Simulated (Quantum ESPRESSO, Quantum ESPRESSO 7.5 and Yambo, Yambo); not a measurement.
**A GW chain in Yambo: SnTe (Fm-3m)**

Wanted: ground state, empty states, screening and self-energy for SnTe (Fm-3m).

Main program and level: Quantum ESPRESSO 7.5 and Yambo 5.3.0; PBE and many-body steps on it, plane waves.

The database entry behind the starting cell differs from later determinations by our own check (about 0.3 % short), so it need not match the best structure at ambient conditions.

### 1. The structure

It takes space group Fm-3m (No. 225, cubic). The conventional cell has a = 6.302 Å, b = 6.302 Å, c = 6.302 Å, α = 90.00°, β = 90.00°, γ = 90.00°. Nearest to Sn lie 6 Te at 3.15 Å. Nearest to Te lie 6 Sn at 3.15 Å. Farther neighbours and most contacts between anions are not listed.

The cell and positions come from the Crystallography Open Database and are kept as given unless a step says otherwise. Spin-orbit coupling is left out unless a step names it.

### 2. Ground state

This step: Quantum ESPRESSO 7.5; DFT, PBE, plane waves, norm-conserving pseudopotentials.

The ground-state density comes first.

pw.in reads:

```
&control
  calculation = 'scf'
  prefix = 'x'
  outdir = 'o'
  pseudo_dir = 'pseudo'
/
&system
  ibrav = 0
  nat = 2
  ntyp = 2
  ecutwfc = 88.0
  nbnd = 28
  force_symmorphic = .true.
/
&electrons
  conv_thr = 1e-10
  electron_maxstep = 80
  mixing_beta = 0.5
/
ATOMIC_SPECIES
  Sn 118.71 Sn.upf
  Te 127.6 Te.upf
CELL_PARAMETERS angstrom
  -0.0000000000 3.1508500000 3.1508500000
  3.1508500000 -0.0000000000 3.1508500000
  3.1508500000 3.1508500000 -0.0000000000
ATOMIC_POSITIONS crystal
  Sn 0.0000000000 0.0000000000 0.0000000000
  Te 0.5000000000 0.5000000000 0.5000000000
K_POINTS automatic
  6 6 6 0 0 0
```

Launch:

```bash
> OMP_NUM_THREADS=1 mpirun -n 4 pw.x -nk 4 -in pw.in > pw.out
```

Output:

```text
Program PWSCF v.7.5 starts

     This program is part of the open-source Quantum ESPRESSO suite
     for quantum simulation of materials; please cite
         "P. Giannozzi et al., J. Phys.:Condens. Matter 21 395502 (2009);
         "P. Giannozzi et al., J. Phys.:Condens. Matter 29 465901 (2017);
         "P. Giannozzi et al., J. Chem. Phys. 152 154105 (2020);
     in publications or presentations arising from this work. More details at
     Message from routine setup:
     using ibrav=0 with symmetry is DISCOURAGED, use correct ibrav instead

     G-vector sticks info

     bravais-lattice index     =            0
     lattice parameter (alat)  =       8.4206  a.u.
     unit-cell volume          =     422.1918 (a.u.)^3
     number of atoms/cell      =            2
     number of atomic types    =            2
     number of electrons       =        46.00
     number of Kohn-Sham states=           28
     kinetic-energy cutoff     =      88.0000  Ry
     charge density cutoff     =     352.0000  Ry
     scf convergence threshold =      1.0E-10
     mixing beta               =       0.5000
     number of iterations used =            8  plain     mixing
     Exchange-correlation= PBE
                           (   1   4   3   4   0   0   0)

     celldm(1)=   8.420572  celldm(2)=   0.000000  celldm(3)=   0.000000
     celldm(4)=   0.000000  celldm(5)=   0.000000  celldm(6)=   0.000000

     crystal axes: (cart. coord. in units of alat)
               a(1) = (  -0.000000   0.707107   0.707107 )
               a(2) = (   0.707107  -0.000000   0.707107 )
               a(3) = (   0.707107   0.707107  -0.000000 )

     reciprocal axes: (cart. coord. in units 2 pi/alat)
               b(1) = ( -0.707107  0.707107  0.707107 )
               b(2) = (  0.707107 -0.707107  0.707107 )
               b(3) = (  0.707107  0.707107 -0.707107 )
     Pseudo is Norm-conserving + core correction, Zval = 22.0
     Generated using ONCVPSP code by D. R. Hamann
     Using radial grid of 1628 points,  6 beta functions with:
     Pseudo is Norm-conserving + core correction, Zval = 24.0
     Generated using ONCVPSP code by D. R. Hamann
     Using radial grid of 1294 points,  8 beta functions with:
     Sn               22.00   118.71000     Sn( 1.00)
     Te               24.00   127.60000     Te( 1.00)

     48 Sym. Ops., with inversion, found

   Cartesian axes

     site n.     atom                  positions (alat units)
         1        Sn     tau(   1) = (   0.0000000   0.0000000   0.0000000  )
         2        Te     tau(   2) = (   0.7071068   0.7071068   0.7071068  )

     number of k points=    16
                       cart. coord. in units 2pi/alat
        k(    1) = (   0.0000000   0.0000000   0.0000000), wk =   0.0092593
        k(    2) = (   0.1178511   0.1178511  -0.1178511), wk =   0.0740741
        k(    3) = (   0.2357023   0.2357023  -0.2357023), wk =   0.0740741
        k(    4) = (  -0.3535534  -0.3535534   0.3535534), wk =   0.0370370
        k(    5) = (   0.2357023   0.0000000  -0.0000000), wk =   0.0555556
        k(    6) = (   0.3535534   0.1178511  -0.1178511), wk =   0.2222222
        k(    7) = (  -0.2357023  -0.4714045   0.4714045), wk =   0.2222222
        k(    8) = (  -0.1178511  -0.3535534   0.3535534), wk =   0.2222222
        k(    9) = (   0.0000000  -0.2357023   0.2357023), wk =   0.1111111
        k(   10) = (   0.4714045   0.0000000  -0.0000000), wk =   0.0555556
     [... 4 further rows ...]
        k(   15) = (  -0.1178511  -0.3535534   0.5892557), wk =   0.2222222
        k(   16) = (  -0.7071068   0.2357023   0.0000000), wk =   0.1111111

     Dense  grid:    47183 G-vectors     FFT dimensions: (  54,  54,  54)

     Initial potential from superposition of free atoms

     starting charge      45.9983, renormalised to      46.0000
     Starting wfcs are   26 randomized atomic wfcs +    2 random wfcs

     per-process dynamical memory:    43.1 Mb

     Self-consistent Calculation

     iteration #  1     ecut=    88.00 Ry     beta= 0.50

     Threshold (ethr) on eigenvalues was too large:
     Diagonalizing with lowered threshold

     total energy              =   -1004.17162930 Ry
     estimated scf accuracy    <       0.01657360 Ry

     iteration #  2     ecut=    88.00 Ry     beta= 0.50

     total energy              =   -1004.17503977 Ry
     estimated scf accuracy    <       0.00163190 Ry

     iteration #  3     ecut=    88.00 Ry     beta= 0.50

     total energy              =   -1004.17532841 Ry
     estimated scf accuracy    <       0.00031498 Ry

     iteration #  4     ecut=    88.00 Ry     beta= 0.50

     total energy              =   -1004.17534826 Ry
     estimated scf accuracy    <       0.00001189 Ry

     iteration #  5     ecut=    88.00 Ry     beta= 0.50

     total energy              =   -1004.17535009 Ry
     estimated scf accuracy    <       0.00000042 Ry

     iteration #  6     ecut=    88.00 Ry     beta= 0.50

     total energy              =   -1004.17535021 Ry
     estimated scf accuracy    <       0.00000002 Ry

     iteration #  7     ecut=    88.00 Ry     beta= 0.50

     total energy              =   -1004.17535021 Ry
     estimated scf accuracy    <          4.2E-09 Ry

     iteration #  8     ecut=    88.00 Ry     beta= 0.50

     total energy              =   -1004.17535022 Ry
     estimated scf accuracy    <          3.1E-10 Ry

     iteration #  9     ecut=    88.00 Ry     beta= 0.50

     End of self-consistent calculation

          k = 0.0000 0.0000 0.0000 (  5961 PWs)   bands (ev):

  -148.3226-118.5147 -98.3463 -98.3463 -98.3463 -74.2890 -74.2890 -74.2890
   -25.6108 -25.6108 -25.6075 -25.6075 -25.6075 -10.4585 -10.4585 -10.4542
   -10.4542 -10.4542  -1.3370   6.7833   9.3285   9.3285   9.3285  14.8236
    14.8236  14.8236  16.2477  16.2478

          k = 0.1179 0.1179-0.1179 (  5907 PWs)   bands (ev):

  -148.3226-118.5147 -98.3463 -98.3463 -98.3463 -74.2890 -74.2890 -74.2890
   -25.6102 -25.6102 -25.6069 -25.6067 -25.6067 -10.4597 -10.4597 -10.4537
   -10.4524 -10.4524  -1.1058   5.6641   9.3709   9.3709  10.0751  13.7744
    13.7744  13.8235  16.2424  16.8120

          k = 0.2357 0.2357-0.2357 (  5888 PWs)   bands (ev):

  -148.3226-118.5147 -98.3463 -98.3463 -98.3463 -74.2890 -74.2890 -74.2890
   -25.6101 -25.6101 -25.6063 -25.6061 -25.6061 -10.4628 -10.4628 -10.4528
   -10.4488 -10.4488  -0.5045   3.9874   9.5245   9.5245  10.8699  12.4251
    12.4251  12.4830  17.3580  18.3543

          k =-0.3536-0.3536 0.3536 (  5900 PWs)   bands (ev):

     [... further k-points ...]

     highest occupied, lowest unoccupied level (ev):    11.4833   11.5768

!    total energy              =   -1004.17535022 Ry
     estimated scf accuracy    <          2.2E-12 Ry

     The total energy is the sum of the following terms:
     one-electron contribution =    -717.05193140 Ry
     hartree contribution      =     343.94690988 Ry
     xc contribution           =    -126.32848664 Ry
     ewald contribution        =    -504.74184207 Ry

     convergence has been achieved in   9 iterations

     XML data file, charge density, pseudopotentials, collected wavefunctions

=------------------------------------------------------------------------------=
   JOB DONE.
=------------------------------------------------------------------------------=
```

The job ended after 14 s (4 MPI ranks of Arm Neoverse V2, shared host; peak memory 0.36 GiB).

This step gave:

```yaml
total_energy: -13662.5017 eV
gap: 0.09347 eV
k_of_the_valence_top: 0, 0, -0.5
k_of_the_conduction_bottom: 0, 0, -0.5
least_direct_gap: 0.09347 eV
```

The gap is direct, at (0.000, 0.000, -0.500).

### 3. Bands along the symmetry lines

Levels along a band path, at the cheap level, show where the edges lie and whether the meshes to come will hold them.

pw.in reads:

```
&control
  calculation = 'bands'
  prefix = 'x'
  outdir = 'o'
  pseudo_dir = 'pseudo'
/
&system
  ibrav = 0
  nat = 2
  ntyp = 2
  ecutwfc = 88.0
  nbnd = 29
  force_symmorphic = .true.
/
&electrons
  conv_thr = 1e-9
  electron_maxstep = 80
  diago_full_acc = .true.
  diago_thr_init = 5e-6
/
ATOMIC_SPECIES
  Sn 118.71 Sn.upf
  Te 127.6 Te.upf
CELL_PARAMETERS angstrom
  -0.0000000000 3.1508500000 3.1508500000
  3.1508500000 -0.0000000000 3.1508500000
  3.1508500000 3.1508500000 -0.0000000000
ATOMIC_POSITIONS crystal
  Sn 0.0000000000 0.0000000000 0.0000000000
  Te 0.5000000000 0.5000000000 0.5000000000
K_POINTS crystal
  50
  0.00000000 0.00000000 0.00000000 1
  0.06250000 0.00000000 0.06250000 1
  0.12500000 0.00000000 0.12500000 1
  0.18750000 0.00000000 0.18750000 1
  0.25000000 0.00000000 0.25000000 1
  0.31250000 0.00000000 0.31250000 1
  0.37500000 0.00000000 0.37500000 1
  0.43750000 0.00000000 0.43750000 1
  0.50000000 0.00000000 0.50000000 1
  0.51562500 0.03125000 0.51562500 1
  0.53125000 0.06250000 0.53125000 1
  0.54687500 0.09375000 0.54687500 1
  0.56250000 0.12500000 0.56250000 1
  0.57812500 0.15625000 0.57812500 1
  0.59375000 0.18750000 0.59375000 1
  0.60937500 0.21875000 0.60937500 1
  0.62500000 0.25000000 0.62500000 1
  0.37500000 0.37500000 0.75000000 1
  0.32812500 0.32812500 0.65625000 1
  0.28125000 0.28125000 0.56250000 1
  0.23437500 0.23437500 0.46875000 1
  0.18750000 0.18750000 0.37500000 1
  0.14062500 0.14062500 0.28125000 1
  0.09375000 0.09375000 0.18750000 1
  0.04687500 0.04687500 0.09375000 1
  0.00000000 0.00000000 0.00000000 1
  0.06250000 0.06250000 0.06250000 1
  0.12500000 0.12500000 0.12500000 1
  0.18750000 0.18750000 0.18750000 1
  0.25000000 0.25000000 0.25000000 1
  0.31250000 0.31250000 0.31250000 1
  0.37500000 0.37500000 0.37500000 1
  0.43750000 0.43750000 0.43750000 1
  0.50000000 0.50000000 0.50000000 1
  0.50000000 0.46875000 0.53125000 1
  0.50000000 0.43750000 0.56250000 1
  0.50000000 0.40625000 0.59375000 1
  0.50000000 0.37500000 0.62500000 1
  0.50000000 0.34375000 0.65625000 1
  0.50000000 0.31250000 0.68750000 1
  0.50000000 0.28125000 0.71875000 1
  0.50000000 0.25000000 0.75000000 1
  0.50000000 0.21875000 0.71875000 1
  0.50000000 0.18750000 0.68750000 1
  0.50000000 0.15625000 0.65625000 1
  0.50000000 0.12500000 0.62500000 1
  0.50000000 0.09375000 0.59375000 1
  0.50000000 0.06250000 0.56250000 1
  0.50000000 0.03125000 0.53125000 1
  0.50000000 0.00000000 0.50000000 1
```

Output:

```text
[banner, memory and clock lines left out]
Program PWSCF v.7.5 starts

     Atomic positions and unit cell read from directory:
     o/x.save/

     Message from routine setup:
     using ibrav=0 with symmetry is DISCOURAGED, use correct ibrav instead

     G-vector sticks info

     bravais-lattice index     =            0
     lattice parameter (alat)  =       8.4206  a.u.
     unit-cell volume          =     422.1918 (a.u.)^3
     number of atoms/cell      =            2
     number of atomic types    =            2
     number of electrons       =        46.00
     number of Kohn-Sham states=           29
     kinetic-energy cutoff     =      88.0000  Ry
     charge density cutoff     =     352.0000  Ry
     Exchange-correlation= PBE
                           (   1   4   3   4   0   0   0)

     celldm(1)=   8.420572  celldm(2)=   0.000000  celldm(3)=   0.000000
     celldm(4)=   0.000000  celldm(5)=   0.000000  celldm(6)=   0.000000

     crystal axes: (cart. coord. in units of alat)
               a(1) = (  -0.000000   0.707107   0.707107 )
               a(2) = (   0.707107  -0.000000   0.707107 )
               a(3) = (   0.707107   0.707107  -0.000000 )

     reciprocal axes: (cart. coord. in units 2 pi/alat)
               b(1) = ( -0.707107  0.707107  0.707107 )
               b(2) = (  0.707107 -0.707107  0.707107 )
               b(3) = (  0.707107  0.707107 -0.707107 )
     Pseudo is Norm-conserving + core correction, Zval = 22.0
     Generated using ONCVPSP code by D. R. Hamann
     Using radial grid of 1628 points,  6 beta functions with:
     Pseudo is Norm-conserving + core correction, Zval = 24.0
     Generated using ONCVPSP code by D. R. Hamann
     Using radial grid of 1294 points,  8 beta functions with:
     Sn               22.00   118.71000     Sn( 1.00)
     Te               24.00   127.60000     Te( 1.00)

     48 Sym. Ops., with inversion, found

   Cartesian axes

     site n.     atom                  positions (alat units)
         1        Sn     tau(   1) = (   0.0000000   0.0000000   0.0000000  )
         2        Te     tau(   2) = (   0.7071068   0.7071068   0.7071068  )

     number of k points=    50
                       cart. coord. in units 2pi/alat
        k(    1) = (   0.0000000   0.0000000   0.0000000), wk =   0.0400000
        k(    2) = (   0.0000000   0.0883883   0.0000000), wk =   0.0400000
        k(    3) = (   0.0000000   0.1767767   0.0000000), wk =   0.0400000
[...]
[... 38 further rows ...]
        k(   49) = (   0.0441942   0.7071068   0.0000000), wk =   0.0400000
        k(   50) = (   0.0000000   0.7071068   0.0000000), wk =   0.0400000

     Dense  grid:    47183 G-vectors     FFT dimensions: (  54,  54,  54)

     The potential is recalculated from file :
     o/x.save/charge-density

     Starting wfcs are   26 randomized atomic wfcs +    3 random wfcs

     Band Structure Calculation

     End of band structure calculation

          k = 0.0000 0.0000 0.0000 (  5961 PWs)   bands (ev):

  -148.3226-118.5147 -98.3463 -98.3463 -98.3463 -74.2890 -74.2890 -74.2890
   -25.6109 -25.6109 -25.6075 -25.6075 -25.6075 -10.4585 -10.4585 -10.4542
   -10.4542 -10.4542  -1.3370   6.7833   9.3285   9.3285   9.3285  14.8236
    14.8236  14.8236  16.2478  16.2478  16.2478

          k = 0.0000 0.0884 0.0000 (  5909 PWs)   bands (ev):

  -148.3226-118.5147 -98.3463 -98.3463 -98.3463 -74.2890 -74.2890 -74.2890
   -25.6104 -25.6104 -25.6071 -25.6069 -25.6069 -10.4590 -10.4581 -10.4542
[...]
14.8297  14.8297  15.9761  16.4842  16.4842

          k = 0.0000 0.1768 0.0000 (  5910 PWs)   bands (ev):

  -148.3226-118.5147 -98.3463 -98.3463 -98.3463 -74.2890 -74.2890 -74.2890
[...]
14.8978  14.8978  15.4537  17.1128  17.1128

          k =-0.0000 0.2652 0.0000 (  5906 PWs)   bands (ev):

[...]
k = 0.0000 0.4419-0.0000 (  5882 PWs)   bands (ev):

[...]
k =-0.0000 0.5303 0.0000 (  5874 PWs)   bands (ev):

[...]
k = 0.0000 0.6187-0.0000 (  5882 PWs)   bands (ev):

[...]
k = 0.4640 0.4640-0.0000 (  5890 PWs)   bands (ev):

[...]
k = 0.3315 0.3315-0.0000 (  5883 PWs)   bands (ev):

[...]
k = 0.3094 0.7071-0.0000 (  5872 PWs)   bands (ev):

[...]
k = 0.2210 0.7071-0.0000 (  5880 PWs)   bands (ev):

[...]
k = 0.1768 0.7071-0.0000 (  5884 PWs)   bands (ev):

[...]
k = 0.0442 0.7071 0.0000 (  5882 PWs)   bands (ev):

  -148.3226-118.5147 -98.3463 -98.3463 -98.3463 -74.2890 -74.2890 -74.2890
[...]
16.2265  16.4131  17.8276  20.7343  21.7043

          k = 0.0000 0.7071 0.0000 (  5874 PWs)   bands (ev):

  -148.3226-118.5147 -98.3463 -98.3463 -98.3463 -74.2890 -74.2890 -74.2890
   -25.6108 -25.6094 -25.6072 -25.6050 -25.6050 -10.4765 -10.4577 -10.4535
   -10.4431 -10.4431   0.2425   4.9995   5.8951   7.7289   7.7289  13.6539
    16.3970  16.3970  17.8573  20.6210  22.0565

     XML data file, pseudopotentials, collected wavefunctions
```

The job ended after 8.8 s (4 MPI ranks; peak memory 0.29 GiB).

This step gave:

```
gap                        : 0.09347 eV
k of the valence top       : 0.5, 0.5, 0.5
k of the conduction bottom : 0.5, 0.5, 0.5
least direct gap           : 0.09347 eV
```

The gap is 0.093 eV, as in the run before at this level.

The electronic bands at the labelled points (eV, zero at the top of the highest filled band):

| point | band 20 | band 21 | band 22 | band 23 | band 24 | band 25 | band 26 | band 27 |
| --- | --- | --- | --- | --- | --- | --- | --- | --- |
| Γ | -4.70 | -2.15 | -2.15 | -2.15 | 3.34 | 3.34 | 3.34 | 4.76 |
| halfway | -6.37 | -3.07 | -3.07 | -2.05 | 2.02 | 3.00 | 3.87 | 3.87 |
| X | -6.48 | -5.59 | -3.75 | -3.75 | 2.17 | 4.91 | 4.91 | 6.37 |
| halfway | -6.83 | -5.49 | -3.63 | -3.42 | 2.57 | 4.25 | 4.49 | 6.14 |
| U | -7.44 | -5.19 | -3.26 | -2.73 | 3.01 | 3.08 | 4.19 | 5.55 |
| jump to K | -7.44 | -5.19 | -3.26 | -2.73 | 3.01 | 3.08 | 4.19 | 5.55 |
| halfway | -6.98 | -3.43 | -1.63 | -0.29 | 0.56 | 0.72 | 3.63 | 5.20 |
| Γ | -4.70 | -2.15 | -2.15 | -2.15 | 3.34 | 3.34 | 3.34 | 4.76 |
| halfway | -6.69 | -2.05 | -2.05 | -0.96 | 1.56 | 1.56 | 1.63 | 5.13 |
| L | -8.35 | -1.82 | -1.82 | 0.00 | 0.09 | 0.36 | 0.36 | 7.76 |
| halfway | -7.97 | -3.78 | -3.39 | -0.95 | 0.50 | 2.91 | 3.57 | 6.03 |
| W | -7.38 | -4.84 | -4.84 | -0.84 | 0.84 | 4.62 | 4.62 | 6.06 |
| halfway | -7.01 | -5.39 | -4.13 | -2.59 | 2.93 | 3.02 | 5.17 | 5.92 |
| X | -6.48 | -5.59 | -3.75 | -3.75 | 2.17 | 4.91 | 4.91 | 6.37 |

The electronic bands as a text plot (rows in eV, shown from -8.0 to 4.8 only):

```
    4.5 |++       +   +++   ++     ++++++++            ++++    ++
    4.0 |  ++ ++++      +++   ++                       +   ++
    3.4 |+++++  ++       +      ++++++++              +       +
    2.9 |     ++++      +++          +  +++          ++      +
    2.4 | +       ++++++   +               +                  +++
    1.8 |     ++           +++     ++      ++       ++      +
    1.3 |  ++               ++   ++         +++     +      +
    0.8 |    +                +++              +  ++   ++++
    0.2 |                                       +++++++
   -0.3 |                       *              ** **
   -0.8 |  ***                ** **         ***     ********
   -1.4 |                   **     **      *                *
   -1.9 | *   **           *  ********  ************
   -2.4 |****               **     ******           *        *
   -2.9 |    ***         ***     **                  *        *
   -3.5 |       ***** *****     *                    **        **
   -4.0 |            *        **                      **     ****
   -4.5 |*        *         **        **                ** **
   -5.1 | *        **    ***         *  *                 ***
   -5.6 |  **        ****          **    **                  ****
   -6.1 |    ***                 **        *
   -6.7 |       ********                    *                 ***
   -7.2 |               ***     *            **          *****
   -7.7 |                  *****               *      ***
         Γ           X  U|K            Γ         L        W     X
```

(Continued in part 2 of 3.)

[Paths, hosts, dates, memory and timing lines, banners, echoed tables and standing remarks are left out of the program output.]

[Logs are printed without paths, hosts, clocks, repeated set-up lines and the standing remarks that a program may print on its own settings, such as how far it seeks lower states.]

[Runs of the session that timed out or met a known fault of the program may be left out.]

[Hosts, paths, dates, database ids (printed as entryN), source tags and the programs' standing remarks are cut or masked in the printed files.]
